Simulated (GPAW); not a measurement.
## MnSb: what the settings do to the optical spectrum

How far do the settings move the optical read-outs of MnSb? The cell comes from an older database entry, whose edges can differ from later determinations, mostly by under a per cent.

Program: GPAW 26.7.0. Level of theory: DFT, PBE, plane-wave PAW (GPAW data sets), scalar-relativistic, RPA, optical limit. Results are calculated unless marked as measured.

The database entry behind the starting cell differs from later determinations by our own check (a about 0.5 % long), so it need not match the best structure at ambient conditions.

## 1. The starting structure

The structure is hexagonal, space group P6_3/mmc (No. 194). The conventional cell has a = 4.150 Å, b = 4.150 Å, c = 5.780 Å, α = 90.00°, β = 90.00°, γ = 120.00°. Sb has 6 Mn at 2.80 Å nearest. Nearest to Mn lie 6 Sb at 2.80 Å and 2 Mn at 2.89 Å. Farther neighbours are not listed.

Structure file:

```xyz
4
Lattice="4.1500 0.0000 0.0000 -2.0750 3.5940 0.0000 0.0000 0.0000 5.7800" Properties=species:S:1:pos:R:3 pbc="T T T"
Sb    2.0750    1.1980    4.3350
Sb    0.0000    2.3960    1.4450
Mn    0.0000    0.0000    2.8900
Mn    0.0000    0.0000    0.0000
```

## 2. Bands for the response

At the fixed density, many empty bands are solved on the mesh of the response, since the spectrum sums over them.

This step: DFT, PBE, plane-wave PAW (GPAW data sets), scalar-relativistic, bands at fixed density (GPAW 26.7.0).

Contents of nscf.py:

```python
from ase.dft.bandgap import bandgap
from gpaw import GPAW, FermiDirac

calc = GPAW('gs.gpw').fixed_density(kpts={'size': (10, 10, 6), 'gamma': True}, nbands=60, convergence={'bands': 54},
                                    occupations=FermiDirac(0.05), txt='nscf.txt')
print('gap (eV)', bandgap(calc, output=None)[0])
print('direct gap (eV)', bandgap(calc, direct=True, output=None)[0])
calc.write('full.gpw', mode='all')
```

The run is started by

```sh
OMP_NUM_THREADS=1 python nscf.py
```

Numbers of over 12 decimals in the logs are rounded to 6 here.

Log:

```text
Diagonalizing LCAO Hamiltonian
Converting LCAO to pw mode
convergence criteria:
- Maximum integral of absolute [eigenst]ate change: 4e-08 eV^2 / valence electron
maximum number of iterations: 150

SCF iterations
|iter     |      energy | eigst |  dens |  magmom |
|iter:   1||             | +2.45 |       |  +6.6774|
|iter:   2||             | +1.48 |       |  +6.6774|
|iter:   3||             | +0.46 |       |  +6.6774|
[...]
|iter:  13||             | -6.61 |       |  +6.6774|
|iter:  14||             | -7.21 |       |  +6.6774|
|iter:  15||             | -7.80c|       |  +6.6774|
SCF steps: 15
  __  _  _
 | _ |_)|_||  |
 |__||  | ||/\| - 26.7.0

Versions:
  Python: 3.12.14
  ASE:    3.29.0
  Numpy:  2.5.5
  Scipy:  1.18.1
  Libxc:  7.0.0

Input parameters:
  mode=PW(ecut=450.000000),
  convergence={'bands': 54},
  gpts=array([21, 21, 30]),
  kpts=MonkhorstPack(size=(10, 10, 6), gamma=True),
  maxiter=150,
  nbands=60,
  occupations=Occupations(name='fermi-dirac', width=0.05, fixmagmom=False),
  parallel={},
  xc=XC(name='PBE')

--- standard output ---
gap (eV) 0.0
direct gap (eV) 0.0
```

Wall time 19 min (1 thread of Arm Neoverse V1, shared host); peak memory 0.89 GiB.

## 3. Dielectric function, RPA

Local fields let the induced charge screen the field inside the cell, which as a rule lowers ε, most along directions where the density is uneven.

This step: DFT, PBE, plane-wave PAW (GPAW data sets), scalar-relativistic, RPA, optical limit (GPAW 26.7.0).

Contents of df.py:

```python
from gpaw.response.df import DielectricFunction

df = DielectricFunction('full.gpw', frequencies={'type': 'nonlinear', 'domega0': 0.03, 'omega2': 8},
                        ecut=50,
                        eta=0.2,
                        nbands=54,
                        rate=0.2,
                        txt='df.txt')
for direction in ['x', 'z']:
    df.get_dielectric_function(xc='RPA', direction=direction, filename=f'df_{direction}.csv')
```

The run is started by

```sh
OMP_NUM_THREADS=1 python df.py
```

Log:

```text
Using integrator: PointIntegrator
NonLinearFrequencyDescriptor(from 0.000 to 101.651 eV, 542 points)
Nonperiodic BCs:  [False False False]
Using integrator: PointIntegrator
NonLinearFrequencyDescriptor(from 0.000 to 101.651 eV, 542 points)
Nonperiodic BCs:  [False False False]
Using integrator: PointIntegrator

Calculating chi0 body with:
    Ground state adapter containing:
    Number of spins: 2
    Number of kpoints: 600
    Number of irreducible kpoints: 172
    Number of completely occupied states: 24
    Number of partially occupied states: 36

[...]
Integral kind: spectral function wings

Calculating drude chi0 with:
    Number of frequency points:542
    Plasma frequency decay rate: 0.2 eV

    Ground state adapter containing:
    Number of spins: 2
    Number of kpoints: 600
    Number of irreducible kpoints: 172
    Number of completely occupied states: 24
    Number of partially occupied states: 36

Symmetries of q_c:
    Direct symmetries (Uq -> q): 4
    Indirect symmetries (TUq -> q): 0
In total 4 allowed symmetries.

172 groups of equivalent kpoints. 71.333333% reduction.

Integral kind: intraband
Plasma frequency:
[[4.31+0.j 0.  +0.j 0.  +0.j]
 [0.  +0.j 4.31+0.j 0.  +0.j]
 [0.  +0.j 0.  +0.j 3.77+0.j]]
```

Run time: 4.7 min. Hardware: 1 thread; peak memory 0.4 GiB.

Sum at mesh points, not converged in k. Im ε against photon energy; read off at these points:

```
photon energy (eV)  E ∥ x  E ∥ z
               1.0   33.8   24.5
               1.5   19.2   17.7
               2.0   15.0   13.8
               2.5   13.4   10.7
               3.0   13.1   10.6
               3.5   12.0   11.4
               4.0   10.2   11.1
               4.5   9.30   11.7
               5.0   7.05   7.93
               5.5   5.30   5.32
               6.0   4.28   4.60
               6.5   4.15   4.32
               7.0   4.51   4.20
               7.5   3.90   3.01
               8.0   3.51   2.56
               8.5   2.60   2.57
               9.0   2.10   2.20
               9.5   1.95   1.86
              10.0   1.61   1.62
              10.5   1.38   1.42
              11.0   1.17   1.32
              11.5   1.00   1.15
              12.0  0.919   1.07
              12.5  0.897  0.907
              13.0  0.811  0.812
              13.5  0.699  0.780
              14.0  0.583  0.779
              14.5  0.568  0.707
```

## 4. Local-field cutoff, 100 eV

Local fields come from the short-wavelength part of the response; the cutoff sets how many plane waves describe it.

Contents of df.py:

```python
from gpaw.response.df import DielectricFunction

df = DielectricFunction('full.gpw', frequencies={'type': 'nonlinear', 'domega0': 0.03, 'omega2': 8},
                        ecut=100,
                        eta=0.2,
                        nbands=54,
                        rate=0.2,
                        txt='df.txt')
for direction in ['z']:
    df.get_dielectric_function(xc='RPA', direction=direction, filename=f'df_{direction}.csv')
```

The run is started by

```sh
OMP_NUM_THREADS=1 python df.py
```

Log:

```text
Using integrator: PointIntegrator
NonLinearFrequencyDescriptor(from 0.000 to 101.651 eV, 542 points)
Nonperiodic BCs:  [False False False]
Using integrator: PointIntegrator
NonLinearFrequencyDescriptor(from 0.000 to 101.651 eV, 542 points)
Nonperiodic BCs:  [False False False]
Using integrator: PointIntegrator

Calculating chi0 body with:
    Ground state adapter containing:
    Number of spins: 2
    Number of kpoints: 600
    Number of irreducible kpoints: 172
    Number of completely occupied states: 24
    Number of partially occupied states: 36

[...]
Integral kind: spectral function wings

Calculating drude chi0 with:
    Number of frequency points:542
    Plasma frequency decay rate: 0.2 eV

    Ground state adapter containing:
    Number of spins: 2
    Number of kpoints: 600
    Number of irreducible kpoints: 172
    Number of completely occupied states: 24
    Number of partially occupied states: 36

Symmetries of q_c:
    Direct symmetries (Uq -> q): 4
    Indirect symmetries (TUq -> q): 0
In total 4 allowed symmetries.

172 groups of equivalent kpoints. 71.333333% reduction.

Integral kind: intraband
Plasma frequency:
[[4.31+0.j 0.  +0.j 0.  +0.j]
 [0.  +0.j 4.31+0.j 0.  +0.j]
 [0.  +0.j 0.  +0.j 3.77+0.j]]
```

Elapsed: 5.5 min, on 1 thread; peak memory 1.4 GiB.

The runs together. Im ε against photon energy; read off at these points:

```
photon energy (eV)  base run  local-field cutoff, 100 eV
              1.00      24.5                        24.5
              1.50      17.7                        17.6
              2.00      13.8                        13.7
              2.50      10.7                        10.6
              3.00      10.6                        10.4
              3.50      11.4                        11.1
              4.00      11.1                        10.8
              4.33      12.1                        11.9
              4.50      11.7                        11.6
              5.00      7.93                        7.98
              5.50      5.32                        5.33
              6.00      4.60                        4.59
              6.50      4.32                        4.31
              7.00      4.20                        4.22
              7.50      3.01                        3.01
              8.00      2.56                        2.56
              8.50      2.57                        2.57
              9.00      2.20                        2.20
              9.50      1.86                        1.87
             10.00      1.62                        1.64
             10.50      1.42                        1.44
             11.00      1.32                        1.34
             11.50      1.15                        1.16
             12.00      1.07                        1.08
             12.50     0.907                       0.913
             13.00     0.812                       0.817
             13.50     0.780                       0.783
             14.00     0.779                       0.780
             14.50     0.707                       0.708
```

The Im ε (base run) has a distinct peak at 4.33 eV. 

## 5. One more variant

In this try the input is made faulty on purpose, to show what that does.

Contents of df.py:

```python
from gpaw.response.df import DielectricFunction

df = DielectricFunction('full.gpw', frequencies={'type': 'nonlinear', 'domega0': 0.03, 'omega2': 8},
                        ecut=50,
                        eta=0.005,
                        nbands=54,
                        rate=0.2,
                        txt='df.txt')
for direction in ['x']:
    df.get_dielectric_function(xc='RPA', direction=direction, filename=f'df_{direction}.csv')
```

The run is started by

```sh
OMP_NUM_THREADS=1 python df.py
```

Log:

```text
Using integrator: PointIntegrator
NonLinearFrequencyDescriptor(from 0.000 to 101.651 eV, 542 points)
Nonperiodic BCs:  [False False False]
Using integrator: PointIntegrator
NonLinearFrequencyDescriptor(from 0.000 to 101.651 eV, 542 points)
Nonperiodic BCs:  [False False False]
Using integrator: PointIntegrator

Calculating chi0 body with:
    Ground state adapter containing:
    Number of spins: 2
    Number of kpoints: 600
    Number of irreducible kpoints: 172
    Number of completely occupied states: 24
    Number of partially occupied states: 36

    Linear response parametrization:
    q_c: [0.0, 0.0, 0.0]
    Number of frequency points: 542
    Planewave cutoff: 50.0
    Number of bands: 54
    Number of planewaves: 61
    Broadening (eta): 0.005

Integrating chi0 body.

Symmetries of q_c:
    Direct symmetries (Uq -> q): 4
    Indirect symmetries (TUq -> q): 0
In total 4 allowed symmetries.

172 groups of equivalent kpoints. 71.333333% reduction.

Integral kind: spectral function

Calculating chi0 optical extensions with:
    Ground state adapter containing:
    Number of spins: 2
    Number of kpoints: 600
    Number of irreducible kpoints: 172
    Number of completely occupied states: 24
    Number of partially occupied states: 36

    Linear response parametrization:
    Number of frequency points: 542
    Planewave cutoff: 50.0
    Number of bands: 54
    Number of planewaves: 61
    Broadening (eta): 0.005
Integrating chi0 head and wings.

Symmetries of q_c:
    Direct symmetries (Uq -> q): 4
    Indirect symmetries (TUq -> q): 0
In total 4 allowed symmetries.

172 groups of equivalent kpoints. 71.333333% reduction.

Integral kind: spectral function wings

Calculating drude chi0 with:
    Number of frequency points:542
    Plasma frequency decay rate: 0.2 eV

    Ground state adapter containing:
    Number of spins: 2
    Number of kpoints: 600
    Number of irreducible kpoints: 172
    Number of completely occupied states: 24
    Number of partially occupied states: 36

Symmetries of q_c:
    Direct symmetries (Uq -> q): 4
    Indirect symmetries (TUq -> q): 0
In total 4 allowed symmetries.

172 groups of equivalent kpoints. 71.333333% reduction.

Integral kind: intraband
Plasma frequency:
[[4.31+0.j 0.  +0.j 0.  +0.j]
 [0.  +0.j 4.31+0.j 0.  +0.j]
 [0.  +0.j 0.  +0.j 3.77+0.j]]
```

Wall time 5 min (1 thread); peak memory 0.4 GiB.

The run finished. A setting was moved off its sound value on purpose, so it serves as a test and not as the result.

The fault put into the input: a broadening far under the mesh's level spacing.

The cure is to go back to the base run's input.

The Im ε has structure finer than the step of the table below, so its rows give means over 0.5 eV, whole bins alone (the curve runs from 0.619 to 15.0 eV). Peaks (eV: height): this run 0.68: 117, 0.78: 85.2, 1.01: 59.8, 1.73: 30.9.

The runs together. Table of Im ε by photon energy; means over each step:

```
photon energy (eV)  sound run  this run
               1.0       34.7      38.9
               1.5       19.8      19.6
               2.0       15.4      15.5
               2.5       13.5      13.8
               3.0       13.0      13.8
               3.5       11.9      12.6
               4.0       10.3      10.4
               4.5       9.26      10.2
               5.0       7.10      7.08
               5.5       5.39      4.88
               6.0       4.34      3.97
               6.5       4.15      4.06
               7.0       4.43      4.81
               7.5       3.96      3.80
               8.0       3.45      3.72
               8.5       2.61      2.47
               9.0       2.14      1.95
               9.5       1.95      1.98
              10.0       1.63      1.54
              10.5       1.38      1.33
              11.0       1.18      1.12
              11.5       1.01     0.908
              12.0      0.919     0.855
              12.5      0.898     0.890
              13.0      0.810     0.787
              13.5      0.692     0.670
              14.0      0.589     0.514
              14.5      0.561     0.554
```

## 6. Carrier damping, 0.01 eV

The Drude term's damping is changed.

Changes to df.py since step 5:

```diff
@@ -4,5 +4,5 @@
                         ecut=50,
-                        eta=0.005,
+                        eta=0.2,
                         nbands=54,
-                        rate=0.2,
+                        rate=0.01,
                         txt='df.txt')
```

The run is started by

```sh
OMP_NUM_THREADS=1 python df.py
```

Log:

```text
Using integrator: PointIntegrator
NonLinearFrequencyDescriptor(from 0.000 to 101.651 eV, 542 points)
Nonperiodic BCs:  [False False False]
Using integrator: PointIntegrator
NonLinearFrequencyDescriptor(from 0.000 to 101.651 eV, 542 points)
Nonperiodic BCs:  [False False False]
Using integrator: PointIntegrator

Calculating chi0 body with:
    Ground state adapter containing:
    Number of spins: 2
    Number of kpoints: 600
    Number of irreducible kpoints: 172
    Number of completely occupied states: 24
    Number of partially occupied states: 36

[...]
Integral kind: spectral function wings

Calculating drude chi0 with:
    Number of frequency points:542
    Plasma frequency decay rate: 0.01 eV

    Ground state adapter containing:
    Number of spins: 2
    Number of kpoints: 600
    Number of irreducible kpoints: 172
    Number of completely occupied states: 24
    Number of partially occupied states: 36

Symmetries of q_c:
    Direct symmetries (Uq -> q): 4
    Indirect symmetries (TUq -> q): 0
In total 4 allowed symmetries.

172 groups of equivalent kpoints. 71.333333% reduction.

Integral kind: intraband
Plasma frequency:
[[4.31+0.j 0.  +0.j 0.  +0.j]
 [0.  +0.j 4.31+0.j 0.  +0.j]
 [0.  +0.j 0.  +0.j 3.77+0.j]]
```

Wall time 4.8 min (1 thread); peak memory 0.4 GiB.

The runs together. The Im ε by photon energy; read off at these points:

```
photon energy (eV)  base run  carrier damping, 0.01 eV
               1.0      33.8                      27.3
               1.5      19.2                      17.1
               2.0      15.0                      14.2
               2.5      13.4                      13.0
               3.0      13.1                      12.8
               3.5      12.0                      11.9
               4.0      10.2                      10.1
               4.5      9.30                      9.23
               5.0      7.05                      6.99
               5.5      5.30                      5.25
               6.0      4.28                      4.25
               6.5      4.15                      4.12
               7.0      4.51                      4.49
               7.5      3.90                      3.89
               8.0      3.51                      3.49
               8.5      2.60                      2.59
               9.0      2.10                      2.09
               9.5      1.95                      1.95
              10.0      1.61                      1.60
              10.5      1.38                      1.37
              11.0      1.17                      1.17
              11.5      1.00                      1.00
              12.0     0.919                     0.915
              12.5     0.897                     0.893
              13.0     0.811                     0.808
              13.5     0.699                     0.696
              14.0     0.583                     0.580
              14.5     0.568                     0.566
```

## 7. Summary of results

In words: The carriers' damping of 0.2 eV is typed, not computed; it shapes the response at the lowest energies. Spin-orbit coupling is left out although heavy atoms are present. The magnetic state comes from one start and need not be the lowest. In this version of GPAW the matrix elements of the optical limit are incomplete, which can lower ε − 1 by up to a tenth where first-row anions or d states rule, and shift it by more in d metals. GPAW's carrier term has the form −ωp²/(ω + i·rate)², which damps like twice the rate and fails at low energy, so the curves leave the lowest energies out. In the base run the sum runs over mesh points 0.18 Å⁻¹ apart with no interpolation, so peaks are partly noise of the mesh, and the Drude plasma energy, a sum over the Fermi surface, isn't converged.

[Machine, clock and banner lines and Python warnings are left out of the logs.]

[Logs are printed without paths, hosts, clocks, repeated set-up lines and the standing remarks that a program may print on its own settings, such as how far it seeks lower states.]

[Hosts, paths, dates, database ids (printed as entryN), source tags and the programs' standing remarks are cut or masked in the printed files.]
